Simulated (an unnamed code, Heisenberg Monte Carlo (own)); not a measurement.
# MnF3: the spin model worked by hand

Given the computed couplings of MnF3, work out by hand what they imply, and check the program's own numbers.

Calculated with the unnamed code; r²SCAN with U = 2 eV on Mn d; plane-wave spin-polarised DFT, collinear, default PAW files, exchange couplings from one run's states.

In doubt: couplings from runs with rigid moments are approximate, which bears on exchange couplings and what follows from them.

### 1. Set-up

The structure is monoclinic, space group C2/c (No. 15). The conventional cell has a = 8.904 Å, b = 5.037 Å, c = 5.493 Å, α = 90.00°, β = 125.40°, γ = 90.00°. Nearest to Mn lie 6 F at 1.79 to 2.09 Å. Nearest to F lie 2 Mn at 1.79 to 2.09 Å. Nearest to F lie 2 Mn at 1.91 Å. Farther neighbours and most contacts between anions are not listed.

### 2. Given

Contents of input.yaml:

```yaml
crystal:
  lattice:
    - [4.452, -2.5185, 0.0]
    - [4.452, 2.5185, 0.0]
    - [-3.1822884822, 0.0, 4.4775418357]
  atoms:
    - { symbol: Mn, position: [0.0, 0.5, 0.5], spin: 3.3 }
    - { symbol: Mn, position: [0.5, 0.0, 0.0], spin: 3.3 }
    - { symbol: F, position: [0.84, 0.768, 0.232] }
    - { symbol: F, position: [0.232, 0.16, 0.268] }
    - { symbol: F, position: [0.16, 0.232, 0.768] }
    - { symbol: F, position: [0.768, 0.84, 0.732] }
    - { symbol: F, position: [0.633, 0.367, 0.25] }
    - { symbol: F, position: [0.367, 0.633, 0.75] }
magnetization:
  spin_polarized: true
kpoints:
  mp_grid: { grid: [8, 8, 8] }
  band_path:
    path:
      - [0.0, 0.0, 0.0]
      - [-0.3704166353, 0.3704166353, 0.0]
      - [-0.6295833647, -0.3704166353, 0.0]
      - [-0.5, -0.5, 0.0]
      - [0.0, 0.0, 0.0]
      - [-0.5, -0.5, 0.5]
      - [-0.7426563872, -0.2573436128, 0.5]
    npoints: 11
hamiltonian:
  xc: r2scan
  hubbard:
    sites: [{ species: Mn, l: d, u_eff: 2.0, starting_ns: occupation_matrices }]
    projectors: ortho-atomic
scf:
  occupations: { method: fermi_dirac, width: 0.02 }
  lower_state_search: "off"
output:
  write_bands: true
  eigenstates:
    nscf_kmesh: { grid: [8, 8, 8] }
    top_band: c72
    exchange_couplings: { magnetic: [{ species: Mn }], moments: rigid }
checkpoint:
  read: ground.run
```

Command:

```sh
dft run input.yaml --threads 4 --pin off --max-ram 8192MiB --backend cpu --events-out ev --progress --plain --runs-dir out
```

Numbers of over 12 decimals in the logs are rounded to 6 here.

Log:

```text
[...]
k-point 0 ↑: bands = [... 32 lower, 0.7160, 0.7494, 1.0329, 1.4686, 1.4895, 1.8190, 2.5900, 2.6353, ... 8 higher]
  k-point 1 ↑: bands = [... 32 lower, 0.7610, 0.9663, 1.1790, 1.5138, 1.5376, 1.7897, 2.6194, 2.6447, ... 8 higher]
  k-point 2 ↑: bands = [... 32 lower, 1.0121, 1.2136, 1.3393, 1.6106, 1.6276, 1.7084, 2.7047, 2.7182, ... 8 higher]
  k-point 149 ↓: bands = [... 32 lower, 7.7013, 7.7013, 7.7820, 7.7820, 7.8087, 7.8087, 8.3921, 8.3921, ... 8 higher]
Occupation matrices written to <dir>
[key lines of the parts left out:]
SCF converged after 16 iterations
Magnetization: 8.0000 μB (40.0000 up, 32.0000 down)
Free energy (F): -12670.188268 eV
Fermi energy:    4.019262 eV
```

Run time: 2.6 min. Hardware: 4 threads of AMD EPYC 7B13 (Zen 3), shared host; peak memory 3.1 GiB; 10 min of CPU time.

This run about the ferromagnetic state, at rigid moments, gave the couplings below. The convention is E = −Σ J_ij e_i·e_j over ordered pairs of unit vectors, so every pair counts twice and J > 0 favours parallel moments. The Mn atoms that carry the moments see the same couplings, so one of them stands for all; s is +1 for neighbours whose moment is parallel in this state and −1 for opposed ones.

| distance (Å) | neighbours z | s | J (meV) |
| --- | --- | --- | --- |
| 3.63 | 2 | +1 | 1.2 |
| 3.73 | 4 | +1 | 4.73 |
| 5.04 | 2 | +1 | -0.0056 |
| 5.11 | 2 | +1 | 0.0921 |
| 5.11 | 2 | +1 | -0.122 |
| 5.29 | 2 | +1 | -0.0777 |
| 5.29 | 2 | +1 | 0.0924 |
| 5.49 | 2 | +1 | -0.0444 |
| 6.21 | 4 | +1 | 0.0039 |
| 6.44 | 2 | +1 | -0.00503 |
| 6.72 | 2 | +1 | 0.00224 |
| 7.27 | 2 | +1 | 0.00305 |
| 7.45 | 2 | +1 | -0.399 |
| 7.45 | 2 | +1 | 0.0193 |

Shells beyond 7.45 Å are left out: from this cut on the running sum stays, over the next shells, within 2.5 % of the sum out to 11.9 Å, so closeness to the program's value is partly built in; the exercise shows the formula.

### 3. Mean-field temperature

In mean field each spin sees h = 2 J₀ m along its own direction, with J₀ = Σ z s J (the 2 comes from counting each pair twice). For classical unit spins m = coth x − 1/x with x = h/k_BT, which is x/3 for small x, so order sets in at k_BT = 2 J₀/3.

| distance (Å) | z × s × J | term (meV) | running J₀ (meV) | 2 J₀/3k_B (K) |
| --- | --- | --- | --- | --- |
| 3.63 | 2 × (+1) × (1.2) | 2.4 | 2.4 | 18.6 |
| 3.73 | 4 × (+1) × (4.73) | 18.9 | 21.3 | 165 |
| 5.04 | 2 × (+1) × (-0.0056) | -0.0112 | 21.3 | 165 |
| 5.11 | 2 × (+1) × (0.0921) | 0.184 | 21.5 | 166 |
| 5.11 | 2 × (+1) × (-0.122) | -0.244 | 21.2 | 164 |
| 5.29 | 2 × (+1) × (-0.0777) | -0.155 | 21.1 | 163 |
| 5.29 | 2 × (+1) × (0.0924) | 0.185 | 21.3 | 165 |
| 5.49 | 2 × (+1) × (-0.0444) | -0.0888 | 21.2 | 164 |
| 6.21 | 4 × (+1) × (0.0039) | 0.0156 | 21.2 | 164 |
| 6.44 | 2 × (+1) × (-0.00503) | -0.0101 | 21.2 | 164 |
| 6.72 | 2 × (+1) × (0.00224) | 0.00448 | 21.2 | 164 |
| 7.27 | 2 × (+1) × (0.00305) | 0.0061 | 21.2 | 164 |
| 7.45 | 2 × (+1) × (-0.399) | -0.798 | 20.4 | 158 |
| 7.45 | 2 × (+1) × (0.0193) | 0.0386 | 20.4 | 158 |

With k_B = 0.08617 meV/K: T = 2 × 20.45 / (3 × 0.08617) = 158 K. The program, summing all shells, gives 158 K.

### 4. Energies of other orders

The energy of a collinear order is −Σ z s J a spin, with the signs s of that order. Summed by program over every pair out to 11.9 Å, against the free energies of self-consistent runs at a smearing of 0.02 eV (meV a magnetic atom, above «ferro ++»; q in fractions of the reciprocal vectors of the smallest cell):

| typed order | from the couplings | self-consistent | largest moment (μB) |
| --- | --- | --- | --- |
| antiferro q=(1/2,1/2,0) +−+− | 4.74 | 6.68 | 3.25 |
| antiferro q=(1/2,1/2,1/2) +−+− | 19.5 | 21.6 | 3.23 |
| antiferro q=(0,0,1/2) +−+− | 19.7 | 21.8 | 3.23 |
| antiferro +− | 42.6 | 47.6 | 3.20 |

### 5. What came out

| Quantity | Value |
| --- | --- |
| J₀ from the table | 20.4 meV |
| mean-field temperature by hand | 158 K |
| mean-field temperature of the program | 158 K |

The table gives J₀ = 20.4 meV and a mean-field temperature of 158 K, 0.25 % from the program's value. Summed by distance, the neighbours at 3.73 Å support the order most, with 18.9 meV. The negative terms, 6 of 14, work against the order and lower J₀ by 1.31 meV together. The couplings miss the energies of the other orders by up to 29 %; leaving out the last 1 Å of pairs moves the sums by up to 0.0394 meV. Fluctuations lower the estimate: 90.0 K by Tyablikov, 97.9 K by Monte Carlo (own code), smoothed heat-capacity peak and 107 K by its susceptibility peak, against 158 K in mean field.

**Limits.** In sibling runs with other settings (strain; 6 of 6 at rigid moments) the mean-field temperature, where this order stays the lowest by its couplings, runs from 152 to 161 K. This exercise is set only for crystals whose listed pairs give the program's mean-field value within 4 %, so that agreement is no test of the method. Temperatures are for classical spins of fixed length. Couplings at rigid moments can miss size and sign. The cell is a database entry; whether it is the phase that this substance takes at low temperature was not checked, so the results belong to this structure alone. The program's own search for lower states was off in the run that this rests on.

[Logs and program files are shortened in this print: banners, set-up blocks, solver, clock and traceback lines can be left out without a mark of their own.]

[Logs are printed without paths, hosts, clocks, repeated set-up lines and the standing remarks that a program may print on its own settings, such as how far it seeks lower states.]

[Hosts, paths, dates, database ids (printed as entryN), source tags and the programs' standing remarks are cut or masked in the printed files.]

[Where a cell is said to come from a database of computed structures, the database is the Materials Project.]
